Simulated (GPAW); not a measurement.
Two runs on LiCl (Fm-3m).

The database entry behind the starting cell differs from later determinations by our own check (0.1 to 0.3 % short, probably kX units), so it need not match the best structure at ambient conditions.

```
Li Cl
1.0
     0.00000    2.56477    2.56477
     2.56477    0.00000    2.56477
     2.56477    2.56477    0.00000
Li Cl
1 1
Direct
  0.00000 0.00000 0.00000
  0.50000 0.50000 0.50000
```

The cell and positions come from the Crystallography Open Database and are kept as given unless a step says otherwise.

The first (GPAW, G0W0 on LDA, PAW, 6×6×6 mesh, 140 bands, screening to 150 eV, Godby-Needs plasmon pole) moved the gap on the mesh from 5.99 eV to 8.70 eV.

Q: What gap does the second give (GPAW, G0W0 on LDA, extrapolated in the cutoff, PAW, 6×6×6 mesh, screening to 250 eV, Godby-Needs plasmon pole)?

8.85 eV, that is +0.15 eV from the first. 

These stock PAW sets were not made for GW.

In the G0W0, extrapolated in the cutoff run levels were corrected at 1 k point alone, so a gap called «on the mesh» is the least over those, and an edge elsewhere would be missed.

Measured cost of this study's runs, whether or not they are used above (GPAW, LDA, LiCl, 2 atoms, cutoff 600 eV), all on 4 MPI ranks of Arm Neoverse V1, shared host:

| run | k-mesh | bands | screening cutoff | frequencies | wall time |
| --- | --- | --- | --- | --- | --- |
| SCF | 8×8×8 | – | – | – | 5.2 s |
| states at fixed density | 6×6×6 | 312 | – | – | 12 s |
| G0W0 | 6×6×6 | 140 | 150 eV | plasmon pole | 84 s |
| G0W0 | 6×6×6 | – | 250 eV | plasmon pole | 8.6 min |

Each time is that of one step. Some steps read the files of earlier runs, which need not all be listed here.

[Paths, hosts, dates, memory and timing lines, banners, echoed tables and standing remarks are left out of the program output.]

[Logs are printed without paths, hosts, clocks, repeated set-up lines and the standing remarks that a program may print on its own settings, such as how far it seeks lower states.]

[Runs of the session that timed out or met a known fault of the program may be left out.]

[Hosts, paths, dates, database ids (printed as entryN), source tags and the programs' standing remarks are cut or masked in the printed files.]
